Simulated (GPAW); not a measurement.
# Optical response of CdO (Monteponite)

Aim: the dielectric function of CdO (Monteponite), and the optical constants that follow from it.

Main program and level: GPAW 26.7.0; DFT, PBE, plane-wave PAW (GPAW data sets), scalar-relativistic, RPA, optical limit.

## Step 1: The starting structure

Symmetry: Fm-3m, No. 225, cubic system. Conventional cell: a = 4.699 Å, b = 4.699 Å, c = 4.699 Å, α = 90.00°, β = 90.00°, γ = 90.00°. Nearest to Cd lie 6 O at 2.35 Å. Nearest to O lie 6 Cd at 2.35 Å. Farther neighbours and most contacts between anions are not listed.

As a file:

```
Cd O
1.0
     0.00000    2.34950    2.34950
     2.34950    0.00000    2.34950
     2.34950    2.34950    0.00000
Cd O
1 1
Direct
  0.00000 0.00000 0.00000
  0.50000 0.50000 0.50000
```

## Step 2: Bands for the response

The response needs many more empty bands than the density does.

This step: DFT, PBE, plane-wave PAW (GPAW data sets), scalar-relativistic, bands at fixed density (GPAW 26.7.0).

nscf.py

```python
from ase.dft.bandgap import bandgap
from gpaw import GPAW, FermiDirac

calc = GPAW('gs.gpw').fixed_density(kpts={'size': (13, 13, 13), 'gamma': True}, nbands=37, convergence={'bands': 31},
                                    occupations=FermiDirac(0.05), txt='nscf.txt')
print('gap (eV)', bandgap(calc, output=None)[0])
print('direct gap (eV)', bandgap(calc, direct=True, output=None)[0])
print('top band over the Fermi level (eV)', min(calc.get_eigenvalues(kpt=k)[30] for k in range(len(calc.get_ibz_k_points()))) - calc.get_fermi_level())
calc.write('full.gpw', mode='all')
```

Started as:

```sh
$ OMP_NUM_THREADS=1 python nscf.py
```

Numbers of over 12 decimals in the logs are rounded to 6 here.

The program printed:

```text
Diagonalizing LCAO Hamiltonian
Converting LCAO to pw mode
convergence criteria:
- Maximum integral of absolute [eigenst]ate change: 4e-08 eV^2 / valence electron
maximum number of iterations: 150

SCF iterations
|iter     |      energy | eigst |  dens |
|iter:   1||             | +3.46 |       |
|iter:   2||             | +1.83 |       |
|iter:   3||             | +0.30 |       |
|iter:   4||             | -0.70 |       |
|iter:   5||             | -1.89 |       |
|iter:   6||             | -2.69 |       |
|iter:   7||             | -3.80 |       |
|iter:   8||             | -4.49 |       |
|iter:   9||             | -5.08 |       |
|iter:  10||             | -5.64 |       |
|iter:  11||             | -6.18 |       |
|iter:  12||             | -6.68 |       |
|iter:  13||             | -7.10 |       |
|iter:  14||             | -7.46c|       |
SCF steps: 14
  __  _  _
 | _ |_)|_||  |
 |__||  | ||/\| - 26.7.0

Versions:
  Python: 3.12.14
  ASE:    3.29.0
  Numpy:  2.5.5
  Scipy:  1.18.1
  Libxc:  7.0.0

Input parameters:
  mode=PW(ecut=500.0),
  convergence={'bands': 31},
  gpts=array([18, 18, 18]),
  kpts=MonkhorstPack(size=(13, 13, 13), gamma=True),
  maxiter=150,
  nbands=37,
  occupations=Occupations(name='fermi-dirac', width=0.05, fixmagmom=False),
  parallel={},
  xc=XC(name='PBE')

--- standard output ---
gap (eV) 0.0
direct gap (eV) 0.0
top band over the Fermi level (eV) 43.957276
```

Run time: 67 s. Hardware: 1 thread of Arm Neoverse V1, shared host; peak memory 0.18 GiB.

## Step 3: Dielectric function, RPA

Local fields let the induced charge screen the field inside the cell, which as a rule lowers ε, most along directions where the density is uneven.

This step: DFT, PBE, plane-wave PAW (GPAW data sets), scalar-relativistic, RPA, optical limit (GPAW 26.7.0).

df.py

```python
from gpaw.response.df import DielectricFunction

df = DielectricFunction('full.gpw', frequencies={'type': 'nonlinear', 'domega0': 0.03, 'omega2': 8},
                        ecut=50,
                        eta=0.15,
                        nbands=31,
                        rate=0.05,
                        txt='df.txt')
for direction in ['x']:
    df.get_dielectric_function(xc='RPA', direction=direction, filename=f'df_{direction}.csv')
```

Started as:

```sh
$ OMP_NUM_THREADS=1 python df.py
```

The program printed:

```text
Using integrator: PointIntegrator
NonLinearFrequencyDescriptor(from 0.000 to 67.765 eV, 502 points)
Nonperiodic BCs:  [False False False]
Using integrator: PointIntegrator
NonLinearFrequencyDescriptor(from 0.000 to 67.765 eV, 502 points)
Nonperiodic BCs:  [False False False]
Using integrator: PointIntegrator

Calculating chi0 body with:
    Ground state adapter containing:
    Number of spins: 1
    Number of kpoints: 2197
    Number of irreducible kpoints: 84
    Number of completely occupied states: 7
    Number of partially occupied states: 10

    Linear response parametrization:
    q_c: [0.0, 0.0, 0.0]
    Number of frequency points: 502
    Planewave cutoff: 50.0
    Number of bands: 31
    Number of planewaves: 15
    Broadening (eta): 0.15

Integrating chi0 body.

Symmetries of q_c:
    Direct symmetries (Uq -> q): 48
    Indirect symmetries (TUq -> q): 0
In total 48 allowed symmetries.

84 groups of equivalent kpoints. 96.176604% reduction.

Integral kind: spectral function

Calculating chi0 optical extensions with:
    Ground state adapter containing:
    Number of spins: 1
    Number of kpoints: 2197
    Number of irreducible kpoints: 84
    Number of completely occupied states: 7
    Number of partially occupied states: 10

    Linear response parametrization:
    Number of frequency points: 502
    Planewave cutoff: 50.0
    Number of bands: 31
    Number of planewaves: 15
    Broadening (eta): 0.15
Integrating chi0 head and wings.

Symmetries of q_c:
    Direct symmetries (Uq -> q): 48
    Indirect symmetries (TUq -> q): 0
In total 48 allowed symmetries.

84 groups of equivalent kpoints. 96.176604% reduction.

Integral kind: spectral function wings

Calculating drude chi0 with:
    Number of frequency points:502
    Plasma frequency decay rate: 0.05 eV

    Ground state adapter containing:
    Number of spins: 1
    Number of kpoints: 2197
    Number of irreducible kpoints: 84
    Number of completely occupied states: 7
    Number of partially occupied states: 10

Symmetries of q_c:
    Direct symmetries (Uq -> q): 48
    Indirect symmetries (TUq -> q): 0
In total 48 allowed symmetries.

84 groups of equivalent kpoints. 96.176604% reduction.

Integral kind: intraband
Plasma frequency:
[[1.06-0.j 0.  +0.j 0.  +0.j]
 [0.  +0.j 1.06-0.j 0.  -0.j]
 [0.  +0.j 0.  -0.j 1.06-0.j]]
```

Run time: 11 s. Hardware: 1 thread; peak memory 0.22 GiB.

Some rows of df_x.csv (energy; Re and Im without local fields; Re and Im with them):

```text
0.000000, 457.940250, -0.000000, 457.843408, -0.000000
0.429336, 0.674970, 1.522870, 0.579179, 1.523226
0.878195, 5.478387, 0.372297, 5.385578, 0.374004
1.347938, 7.367102, 1.031245, 7.284109, 1.040435
1.840057, 6.822592, 2.161078, 6.732505, 2.185768
2.356191, 7.012723, 3.047649, 6.921414, 3.091670
2.898142, 5.752782, 2.367182, 5.622955, 2.402608
3.467895, 5.025275, 3.391654, 4.863297, 3.449226
4.067647, 4.743176, 4.161428, 4.542077, 4.213317
4.699832, 3.805215, 4.381688, 3.552774, 4.390158
5.367152, 3.439478, 3.223435, 3.145783, 3.177634
6.072622, 3.842261, 3.349013, 3.492044, 3.155787
6.819608, 1.043869, 4.023401, 0.933913, 3.947478
7.611886, 2.404430, 2.832335, 2.167721, 2.667396
8.453705, 1.277567, 3.729173, 1.326061, 3.556675
9.349861, 0.908275, 2.415359, 0.741900, 2.366349
10.305790, 2.393062, 2.823170, 2.135576, 2.479324
11.327680, 2.378433, 3.115748, 2.236257, 2.607875
12.422601, 0.085113, 3.402908, 0.410437, 3.278609
13.598673, -0.723050, 2.263825, -0.666723, 2.338812
```

The Im ε, E ∥ x has structure finer than the step of the table below, so its rows give means over 0.5 eV, whole bins alone (the curve runs from 0.305 to 14.0 eV). Peaks (eV: height): 2.62: 4.01, 3.22: 4.19, 4.29: 4.56, 6.60: 5.42, 8.33: 3.85, 8.89: 3.84, 11.79: 4.03.

Sum at mesh points, not converged in k. Table of Im ε, E ∥ x by photon energy; means over each step:

photon energy (eV), Im ε, E ∥ x and a bar:
```
      1.0       0.44 
      1.5       1.82 #########
      2.0       2.30 ############
      2.5       3.44 ####################
      3.0       3.23 ###################
      3.5       3.79 ######################
      4.0       4.12 #########################
      4.5       4.44 ###########################
      5.0       3.93 #######################
      5.5       3.25 ###################
      6.0       3.41 ####################
      6.5       4.92 ##############################
      7.0       3.49 ####################
      7.5       2.72 ###############
      8.0       3.14 ##################
      8.5       3.44 ####################
      9.0       3.36 ####################
      9.5       2.28 ############
     10.0       1.93 ##########
     10.5       2.59 ##############
     11.0       2.45 #############
     11.5       3.31 ###################
     12.0       3.68 ######################
     12.5       3.24 ###################
     13.0       3.49 ####################
     13.5       2.47 ##############
```

Values under 1 per cm are given as 1; sum at mesh points, not converged in k. Table of absorption coefficient, E ∥ x by photon energy:

photon energy (eV), log10 absorption coefficient, E ∥ x (1/cm) and a bar from the least value:
```
      0.5        4.2 ####
      1.0        3.9 
      1.5        4.8 ###########
      2.0        5.0 ##############
      2.5        5.2 #################
      3.0        5.2 #################
      3.5        5.4 ###################
      4.0        5.6 #####################
      4.5        5.7 #######################
      5.0        5.7 #######################
      5.5        5.7 ######################
      6.0        5.7 #######################
      6.5        5.9 ##########################
      7.0        5.9 #########################
      7.5        5.8 ########################
      8.0        5.9 #########################
      8.5        6.0 ##########################
      9.0        6.0 ###########################
      9.5        5.9 ##########################
     10.0        5.8 ########################
     10.5        6.0 ##########################
     11.0        6.0 ##########################
     11.5        6.0 ###########################
     12.0        6.2 #############################
     12.5        6.2 #############################
     13.0        6.3 ##############################
     13.5        6.2 ##############################
```

The reflectivity at normal incidence, E ∥ x has structure finer than the step of the table below, so its rows give means over 0.5 eV, whole bins alone (the curve runs from 0.305 to 14.0 eV). Peaks (eV: height): 2.39: 22.9, 3.14: 23.0, 6.66: 26.9, 8.39: 20.5, 9.02: 22.8, 13.25: 32.5.

Sum at mesh points, not converged in k. Table of reflectivity at normal incidence, E ∥ x by photon energy; means over each step:

| photon energy (eV) | reflectivity at normal incidence, E ∥ x (%) |
| --- | --- |
| 1.0 | 17.3 |
| 1.5 | 21.3 |
| 2.0 | 20.7 |
| 2.5 | 22.3 |
| 3.0 | 20.9 |
| 3.5 | 21.0 |
| 4.0 | 21.5 |
| 4.5 | 21.8 |
| 5.0 | 19.7 |
| 5.5 | 17.0 |
| 6.0 | 17.9 |
| 6.5 | 24.3 |
| 7.0 | 20.0 |
| 7.5 | 14.6 |
| 8.0 | 16.4 |
| 8.5 | 18.8 |
| 9.0 | 20.8 |
| 9.5 | 14.5 |
| 10.0 | 10.4 |
| 10.5 | 13.9 |
| 11.0 | 13.2 |
| 11.5 | 17.4 |
| 12.0 | 22.4 |
| 12.5 | 22.0 |
| 13.0 | 27.0 |
| 13.5 | 30.1 |

The Im ε, E ∥ x has structure finer than the step of the table below, so its rows give means over 0.5 eV, whole bins alone (the curve runs from 0.305 to 14.0 eV). Peaks (eV: height): without local fields 2.62: 3.95, 3.22: 4.13, 4.79: 4.55, 6.60: 5.62, 8.33: 4.14, 8.89: 3.95, 11.71: 4.61; with local fields 2.62: 4.01, 3.22: 4.19, 4.29: 4.56, 6.60: 5.42, 8.33: 3.85, 8.89: 3.84, 11.79: 4.03.

Sum at mesh points, not converged in k. The Im ε, E ∥ x by photon energy; means over each step:

| photon energy (eV) | without local fields | with local fields |
| --- | --- | --- |
| 1.0 | 0.439 | 0.442 |
| 1.5 | 1.80 | 1.82 |
| 2.0 | 2.28 | 2.30 |
| 2.5 | 3.39 | 3.44 |
| 3.0 | 3.18 | 3.23 |
| 3.5 | 3.73 | 3.79 |
| 4.0 | 4.07 | 4.12 |
| 4.5 | 4.41 | 4.44 |
| 5.0 | 3.94 | 3.93 |
| 5.5 | 3.32 | 3.25 |
| 6.0 | 3.59 | 3.41 |
| 6.5 | 5.17 | 4.92 |
| 7.0 | 3.59 | 3.49 |
| 7.5 | 2.85 | 2.72 |
| 8.0 | 3.42 | 3.14 |
| 8.5 | 3.63 | 3.44 |
| 9.0 | 3.42 | 3.36 |
| 9.5 | 2.35 | 2.28 |
| 10.0 | 2.12 | 1.93 |
| 10.5 | 2.94 | 2.59 |
| 11.0 | 2.85 | 2.45 |
| 11.5 | 3.93 | 3.31 |
| 12.0 | 3.96 | 3.68 |
| 12.5 | 3.36 | 3.24 |
| 13.0 | 3.45 | 3.49 |
| 13.5 | 2.39 | 2.47 |

The loss function −Im 1/ε at q → 0, E ∥ x has structure finer than the step of the table below, so its rows give means over 0.5 eV, whole bins alone (the curve runs from 0.305 to 14.0 eV). Peaks (eV: height): 0.43: 0.574, 5.12: 0.202, 7.32: 0.294, 9.35: 0.385.

Sum at mesh points, not converged in k. Table of loss function −Im 1/ε at q → 0, E ∥ x by energy loss; means over each step:

| energy loss (eV) | loss function −Im 1/ε at q → 0, E ∥ x |
| --- | --- |
| 1.0 | 0.0129 |
| 1.5 | 0.0356 |
| 2.0 | 0.0493 |
| 2.5 | 0.0697 |
| 3.0 | 0.0741 |
| 3.5 | 0.0963 |
| 4.0 | 0.106 |
| 4.5 | 0.131 |
| 5.0 | 0.176 |
| 5.5 | 0.159 |
| 6.0 | 0.148 |
| 6.5 | 0.156 |
| 7.0 | 0.256 |
| 7.5 | 0.255 |
| 8.0 | 0.216 |
| 8.5 | 0.241 |
| 9.0 | 0.282 |
| 9.5 | 0.380 |
| 10.0 | 0.323 |
| 10.5 | 0.264 |
| 11.0 | 0.277 |
| 11.5 | 0.211 |
| 12.0 | 0.261 |
| 12.5 | 0.302 |
| 13.0 | 0.280 |
| 13.5 | 0.374 |

At chosen wavelengths:

| wavelength (nm) | n | k | R (%) | 1/α |
| --- | --- | --- | --- | --- |
| 1550 | 2.24 | 0.089 | 14.7 | 1.4 µm |
| 1064 | 2.56 | 0.103 | 19.2 | 822 nm |
| 800 | 2.68 | 0.488 | 22.2 | 130 nm |
| 532 | 2.70 | 0.537 | 22.7 | 79 nm |
| 365 | 2.32 | 0.799 | 20.4 | 36 nm |
| 308 | 2.33 | 0.904 | 21.7 | 27 nm |
| 248 | 1.90 | 1.079 | 20.6 | 18 nm |

A polished face would reflect 21 % of daylight and look grey (CIE x = 0.309, y = 0.339 under D65).

## Step 4: What came out

At this level (PBE, RPA) CdO is a metal. The mesh is too coarse to trust the carriers' weight, the reflectivity or the colour to better than tens of per cent. A polished face would reflect 21 % of daylight and look grey (CIE x = 0.309, y = 0.339 under D65). The carriers' damping of 0.05 eV is typed, not computed; it shapes the response at the lowest energies. In this version of GPAW the matrix elements of the optical limit are incomplete, which can lower ε − 1 by up to a tenth where first-row anions or d states rule, and shift it by more in d metals. GPAW's carrier term has the form −ωp²/(ω + i·rate)², which damps like twice the rate and fails at low energy, so the curves leave the lowest energies out. The sum runs over mesh points 0.18 Å⁻¹ apart with no interpolation, so peaks are partly noise of the mesh, and the Drude plasma energy, a sum over the Fermi surface, isn't converged.

[Machine, clock and banner lines and Python warnings are left out of the logs.]

[Logs are printed without paths, hosts, clocks, repeated set-up lines and the standing remarks that a program may print on its own settings, such as how far it seeks lower states.]

[Hosts, paths, dates, database ids (printed as entryN), source tags and the programs' standing remarks are cut or masked in the printed files.]
